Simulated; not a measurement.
# MnBr2: which magnetic order is lowest

Aim: find out whether MnBr2 carries moments, and which collinear order costs least.

Calculated with an electronic-structure code; PBEsol with U = 3.2 eV on Mn d; plane-wave spin-polarised DFT, collinear, default PAW files, self-consistent single point.

Most raw output is cut from this account.

### 1. The structure

The structure is trigonal, space group R-3m (No. 166). Conventional cell: a = 3.875 Å, b = 3.875 Å, c = 19.810 Å, α = 90.00°, β = 90.00°, γ = 120.00°. Mn has 6 Br at 2.70 Å nearest. Br has 3 Mn at 2.70 Å nearest. Farther neighbours and most contacts between anions are not listed.

### 2. Start 1: ferro +

A self-consistent run from these starting moments shows which magnetic state they lead to.

All moments start parallel, the simplest order.

File input.yaml:

```yaml
crystal:
  lattice:
    - [1.9372502327, 1.1184719433, 6.6032031419]
    - [-1.9372502327, 1.1184719433, 6.6032031419]
    - [0.0, -2.2369438867, 6.6032031419]
  atoms:
    - { symbol: Mn, position: [0.0, 0.0, 0.0], spin: 4.5 }
    - { symbol: Br, position: [0.74260904, 0.74260904, 0.74260904] }
    - { symbol: Br, position: [0.25739096, 0.25739096, 0.25739096] }
magnetization:
  spin_polarized: true
kpoints:
  mp_grid: { grid: [8, 8, 8] }
hamiltonian:
  xc: pbesol
  hubbard: { sites: [{ species: Mn, l: d, u_eff: 3.2 }] }
scf:
  occupations: { method: fermi_dirac, width: 0.1 }
checkpoint:
  write: ground.run
  compress: false
  write_wavefunctions: false
  write_every: 100000
```

Started as:

```console
$ dft run input.yaml --threads 2 --pin off --max-ram 5120MiB --backend cpu --events-out ev --progress --plain --runs-dir out
```

The job ended after 8.3 s (2 threads of Arm Neoverse V2, shared host; peak memory 0.49 GiB).

Site moment by atom:

| atom | site moment (μB) |
| --- | --- |
| Mn1 | 4.53 |
| Br2 | 0.06 |
| Br3 | 0.06 |

The run ends ferromagnetic, with moments up to 4.53 μB.

### 3. Order 2, typed as antiferro q=(0,0,1/2) +−

Wavevectors q are in fractions of the reciprocal vectors of the first cell as typed.

Opposed moments come next; the k mesh has the same density, so that energies compare.

To compare like with like, the orbital state of the lowest run so far is carried over.

This order needs a doubled cell of 6 atoms.

File input.yaml:

```yaml
crystal:
  lattice:
    - [1.9372502327, 1.1184719433, 6.6032031419]
    - [-1.9372502327, 1.1184719433, 6.6032031419]
    - [0.0, -4.4738877734, 13.2064062838]
  atoms:
    - { symbol: Mn, position: [0.0, 0.0, 0.0], spin: 4.5 }
    - { symbol: Mn, position: [0.0, 0.0, 0.5], spin: -4.5 }
    - { symbol: Br, position: [0.74260904, 0.74260904, 0.37130452] }
    - { symbol: Br, position: [0.74260904, 0.74260904, 0.87130452] }
    - { symbol: Br, position: [0.25739096, 0.25739096, 0.12869548] }
    - { symbol: Br, position: [0.25739096, 0.25739096, 0.62869548] }
magnetization:
  spin_polarized: true
kpoints:
  mp_grid: { grid: [8, 8, 4] }
hamiltonian:
  xc: pbesol
  hubbard:
    occupation_matrices:
      a0_more:
        matrix:
          - [0.998, 0.0, 0.0, 0.0, 0.0]
          - [0.0, 0.9975, 0.0, 0.0, 0.0004]
          - [0.0, 0.0, 0.9975, 0.0004, 0.0]
          - [0.0, 0.0, 0.0004, 0.9977, 0.0]
          - [0.0, 0.0004, 0.0, 0.0, 0.9977]
      a0_less:
        matrix:
          - [0.0208, 0.0, 0.0, 0.0, 0.0]
          - [0.0, 0.0754, 0.0, 0.0, -0.0411]
          - [0.0, 0.0, 0.0754, -0.0411, 0.0]
          - [0.0, 0.0, -0.0411, 0.053, 0.0]
          - [0.0, -0.0411, 0.0, 0.0, 0.053]
    sites:
      - { site: 0, l: d, u_eff: 3.2, starting_ns: [{ spin: up, occupation_matrix: a0_more }, { spin: down, occupation_matrix: a0_less }] }
      - { site: 1, l: d, u_eff: 3.2, starting_ns: [{ spin: up, occupation_matrix: a0_less }, { spin: down, occupation_matrix: a0_more }] }
scf:
  occupations: { method: fermi_dirac, width: 0.1 }
  lower_state_search: "off"
checkpoint:
  write: ground.run
  compress: false
  write_wavefunctions: false
  write_every: 100000
```

The job ended after 23 s (2 threads; peak memory 1.2 GiB).

Site moment by atom:

| atom | site moment (μB) |
| --- | --- |
| Mn1 | 4.52 |
| Mn2 | -4.52 |
| Br3 | -0.02 |
| Br4 | 0.02 |
| Br5 | 0.02 |
| Br6 | -0.02 |

The run ends antiferromagnetic, with moments up to 4.52 μB, 0.151 meV an atom below the first run in free energy.

### 4. Run 3 (ferro +)

The density is converged from the given moments; the state reached depends on that start.

An open shell under U can end in several orbital states, so this order is run again from the occupation matrices of the lowest run so far.

File input.yaml:

```yaml
crystal:
  lattice:
    - [1.9372502327, 1.1184719433, 6.6032031419]
    - [-1.9372502327, 1.1184719433, 6.6032031419]
    - [0.0, -2.2369438867, 6.6032031419]
  atoms:
    - { symbol: Mn, position: [0.0, 0.0, 0.0], spin: 4.5 }
    - { symbol: Br, position: [0.74260904, 0.74260904, 0.74260904] }
    - { symbol: Br, position: [0.25739096, 0.25739096, 0.25739096] }
magnetization:
  spin_polarized: true
kpoints:
  mp_grid: { grid: [8, 8, 8] }
hamiltonian:
  xc: pbesol
  hubbard:
    occupation_matrices:
      a0_more:
        matrix:
          - [0.998, 0.0, -0.0001, 0.0001, 0.0]
          - [0.0, 0.9969, 0.0, 0.0, 0.0004]
          - [-0.0001, 0.0, 0.9973, 0.0004, 0.0]
          - [0.0001, 0.0, 0.0004, 0.9978, 0.0]
          - [0.0, 0.0004, 0.0, 0.0, 0.9978]
      a0_less:
        matrix:
          - [0.0218, 0.0, 0.0006, 0.0, 0.0]
          - [0.0, 0.0779, 0.0, 0.0, -0.041]
          - [0.0006, 0.0, 0.0757, -0.0407, 0.0]
          - [0.0, 0.0, -0.0407, 0.0526, 0.0]
          - [0.0, -0.041, 0.0, 0.0, 0.0529]
    sites:
      - { site: 0, l: d, u_eff: 3.2, starting_ns: [{ spin: up, occupation_matrix: a0_more }, { spin: down, occupation_matrix: a0_less }] }
scf:
  occupations: { method: fermi_dirac, width: 0.1 }
  lower_state_search: "off"
checkpoint:
  write: ground.run
  compress: false
  write_wavefunctions: false
  write_every: 100000
```

Wall time 15 s (2 threads); peak memory 0.69 GiB; 28 s of CPU time.

Site moment by atom:

| atom | site moment (μB) |
| --- | --- |
| Mn1 | 4.53 |
| Br2 | 0.06 |
| Br3 | 0.06 |

The run ends ferromagnetic, with moments up to 4.53 μB.

It ends on the same state as the earlier run of this order.

### 5. Ranking

Lowest of the starts tried; no proof of the ground state. Ranking, by row:

| typed order | final state | order kept | energy over the lowest (meV an atom) | energy (meV a magnetic atom) | largest moment (μB) | net moment (μB a cell) | atoms |
| --- | --- | --- | --- | --- | --- | --- | --- |
| antiferro q=(0,0,1/2) +- | antiferromagnetic | yes | 0 | 0 | 4.519 | 0 | 6 |
| ferro + | ferromagnetic | yes | 0.151 | 0.453 | 4.53 | 5 | 3 |

### 6. Results

| Item | Value |
| --- | --- |
| lowest state found | antiferromagnetic (typed antiferro q=(0,0,1/2) +−) |
| largest site moment in that state | 4.52 μB |
| net moment a cell in that state | 0 μB |
| next state | ferromagnetic, 0.453 meV a magnetic atom higher |

What this shows: Of the runs that finished, the antiferromagnetic state from the start «antiferro q=(0,0,1/2) +−» lies lowest, with moments up to 4.52 μB, 0.45 meV a magnetic atom below the next, a ferromagnetic state. The two lowest states lie so close that the mesh, the functional or spin–orbit coupling could swap them. The moments on Mn change by no more than 1 % between the orders, so they keep their size. A coupling run on the lowest state with moments reads a negative rotation (-1.1 meV a cell at q = (0.00, 0.25, -0.50) of its cell, a point of a coarse mesh), so another order, collinear or not, may lie lower; for orders in the ranking the self-consistent energies outweigh this reading.

Caveats: Only 2 distinct collinear end states were compared; further patterns, canted and longer-period orders are not in the ranking. The cell is a computed entry of a database, at its computed volume; whether it is the phase that this substance takes at low temperature was not checked, so the results belong to this structure alone. The program's own search for lower states was off in the run that this rests on.

[Logs and program files are shortened in this print: banners, set-up blocks, solver, clock and traceback lines can be left out without a mark of their own.]

[Logs are printed without paths, hosts, clocks, repeated set-up lines and the standing remarks that a program may print on its own settings, such as how far it seeks lower states.]

[Hosts, paths, dates, database ids (printed as entryN), source tags and the programs' standing remarks are cut or masked in the printed files.]

[Where a cell is said to come from a database of computed structures, the database is the Materials Project.]
